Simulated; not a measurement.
**Predicting a coupling of AlFe3C from a short series in isotropic strain**

How does one exchange coupling of AlFe3C follow strain? One row of the series is withheld as a test of the fit.

Method: PBEsol; plane-wave spin-polarised DFT, collinear, PAW, exchange couplings from one run's states; PAW set soft_1.

In doubt: couplings from runs with rigid moments are approximate, which bears on exchange couplings and what follows from them.

## 1. The starting structure

Symmetry: Pm-3m, No. 221, cubic system. The conventional cell has a = 3.790 Å, b = 3.790 Å, c = 3.790 Å, α = 90.00°, β = 90.00°, γ = 90.00°. Nearest to Al lie 12 Fe at 2.68 Å. Fe has 2 C at 1.89 Å and 4 Al at 2.68 Å and 8 Fe at 2.68 Å nearest. Nearest to C lie 6 Fe at 1.89 Å. Farther neighbours are not listed.

## 2. The reference run

Contents of input.yaml:

```yaml
crystal:
  lattice:
    - [3.78977536, 0.0, 0.0]
    - [0.0, 3.78977536, 0.0]
    - [0.0, 0.0, 3.78977536]
  atoms:
    - { symbol: Al, position: [0.0, 0.0, 0.0] }
    - { symbol: Fe, position: [0.0, 0.5, 0.5], spin: 1.0 }
    - { symbol: Fe, position: [0.5, 0.5, 0.0], spin: 1.0 }
    - { symbol: Fe, position: [0.5, 0.0, 0.5], spin: 1.0 }
    - { symbol: C, position: [0.5, 0.5, 0.5] }
magnetization:
  spin_polarized: true
kpoints:
  mp_grid: { grid: [10, 10, 10] }
  band_path:
    path:
      - [0.0, 0.0, 0.0]
      - [0.0, 0.5, 0.0]
      - [0.5, 0.5, 0.0]
      - [0.0, 0.0, 0.0]
      - [0.5, 0.5, 0.5]
      - [0.0, 0.5, 0.0]
      - [0.5, 0.5, 0.5]
    npoints: 11
hamiltonian:
  xc: pbesol
  pseudopotentials: { kind: paw, paw: { folder: soft_1 }, xc_functional: pbe }
scf:
  occupations: { method: fermi_dirac, width: 0.1 }
  lower_state_search: "off"
output:
  write_bands: true
  eigenstates:
    nscf_kmesh: { grid: [10, 10, 10] }
    top_band: c56
    exchange_couplings: { magnetic: [{ species: Fe }], moments: rigid }
checkpoint:
  read: ground.run
```

Run with:

```console
$ dft run input.yaml --threads 4 --pin off --max-ram 8192MiB --backend cpu --events-out ev --progress --plain --runs-dir out
```

Numbers of over 12 decimals in the logs are rounded to 6 here.

Log:

```text
[...]
k-point 0 ↑: bands = [... 24 lower, 13.8474, 14.2402, 14.2402, 15.1629, 15.1629, 15.1629, 15.1818, 18.6578, ... 3 higher]
  k-point 1 ↑: bands = [... 24 lower, 13.8688, 14.2425, 14.2619, 15.1356, 15.1630, 15.2281, 15.2281, 18.3883, ... 3 higher]
  k-point 2 ↑: bands = [... 24 lower, 13.9086, 14.1200, 14.2469, 15.0000, 15.1633, 15.4225, 15.4225, 18.3132, ... 3 higher]
  k-point 55 ↓: bands = [... 24 lower, 14.2231, 14.2231, 15.5712, 15.5712, 16.2303, 16.2303, 16.2303, 18.2547, ... 3 higher]
[key lines of the parts left out:]
SCF converged after 2 iterations
Magnetization: 3.0310 μB (29.0155 up, 25.9845 down)
Free energy (F): -14118.918041 eV
Fermi energy:    15.263433 eV
```

Run time: 21 s. Hardware: 4 threads of Arm Neoverse V1, shared host; peak memory 0.54 GiB.

The state is ferromagnetic, the couplings are taken by the formula for rigid moments, and E = −Σ J_ij e_i·e_j over ordered pairs of unit vectors. The series follows the Fe–Fe pairs at 2.68 Å that are the strongest in this run. The other runs scale the cell and the atoms with it by 1 + ε, without relaxing, and converge the same order anew.

## 3. The series

| strain ε (%) | J (meV) | mean-field temperature (K) | largest moment (μB) | cheapest rotation on the mesh | gap |
| --- | --- | --- | --- | --- | --- |
| -4 | 0.9341 | 79.9 | 0.39 | not negative | none |
| -2 | 2.541 | 162 | 0.71 | not negative | none |
| -1 | 4.259 | 242 | 0.92 | not negative | none |
| 0 | 4.864 | 253 | 1.01 | not negative | none |
| +1 | 5.196 | 237 | 1.09 | not negative | none |
| +2 | ? | ? | ? | ? | ? |
| +4 | 10.07 | 407 | 1.64 | negative | none |

The cheapest rotation is the lowest energy of a small turn of the moments; a negative one marks a state that is not the lowest by its couplings. Wanted: J at strain ε = +2 %.

## 4. The fit

J is a net of several terms, and no law is assured; as a first guess try a power of the distance, |J| ∝ d^(−n), a straight line of ln|J| against ln(1 + ε): ln|J| = a + b ln(1 + ε), with n = −b.

| x = ln(1 + ε) | y = ln\|J\| | x − x̄ | y − ȳ | fit |
| --- | --- | --- | --- | --- |
| -0.04082 | -0.06817 | -0.0372 | -1.38 | 0.2630 |
| -0.02020 | 0.9326 | -0.0166 | -0.376 | 0.8431 |
| -0.01005 | 1.449 | -0.00640 | 0.140 | 1.129 |
| 0 | 1.582 | 0.00365 | 0.273 | 1.412 |
| 0.009950 | 1.648 | 0.0136 | 0.339 | 1.691 |
| 0.03922 | 2.310 | 0.0429 | 1.00 | 2.515 |

With x̄ = -0.003651 and ȳ = 1.309, least squares gives b = Σ(x − x̄)(y − ȳ)/Σ(x − x̄)² = 28.14 and a = ȳ − b x̄ = 1.412. At x = 0.01980 the line gives y = 1.969, so J = 7.16 meV.

## 5. Results

```
J predicted by the fit                     : 7.16 meV
J of the withheld run                      : 5.77 meV
mean-field temperature of the withheld run : 229 K
largest moment of the withheld run         : 1.20 μB
its cheapest rotation and gap              : negative, none
```

In words: The fit predicts 7.16 meV, and the withheld run gave 5.77 meV: a miss of 24 %. The line holds the rows used within 40 % of J, so this law does not describe the series. No exponent is read from so poor a fit. In 2 of the 7 runs the program gave no Tyablikov temperature (state not lowest). Where the cheapest rotation is negative the state is not the lowest by its own couplings, or nearly so, and the mean-field temperature can be that of another order; the fit is made on J alone. At constrained moments the reference run gives 4.72 meV for these pairs.

What this leaves open: Computed site moments are counted inside spheres whose size follows the cell. Couplings at rigid moments can miss size and sign. Atoms were strained with the cell and not relaxed. Temperatures are mean-field values for classical spins, which lie above the model's own transition. Against total energies, these couplings put the other orders at 27 meV («antiferro q=(0,1/2,1/2) +−+−+−», self-consistent 17), 21 meV («antiferro q=(0,0,1/2) +−+−+−», self-consistent 19) and 41 meV («antiferro q=(0,0,1/2) +−+−−+», self-consistent 19) a magnetic atom above «ferro +++» (free energies at a smearing of 0.1 eV; pairs out to 8.0 Å, the last 1 Å of which moves the sums by up to 2.5 meV; q in fractions of the reciprocal vectors of the smallest cell). The cell is a computed entry of a database, at its computed volume; whether it is the phase that this substance takes at low temperature was not checked, so the results belong to this structure alone. The program's own search for lower states was off in the run that this rests on.

[Logs and program files are shortened in this print: banners, set-up blocks, solver, clock and traceback lines can be left out without a mark of their own.]

[Logs are printed without paths, hosts, clocks, repeated set-up lines and the standing remarks that a program may print on its own settings, such as how far it seeks lower states.]

[Hosts, paths, dates, database ids (printed as entryN), source tags and the programs' standing remarks are cut or masked in the printed files.]

[Where a cell is said to come from a database of computed structures, the database is the Materials Project.]
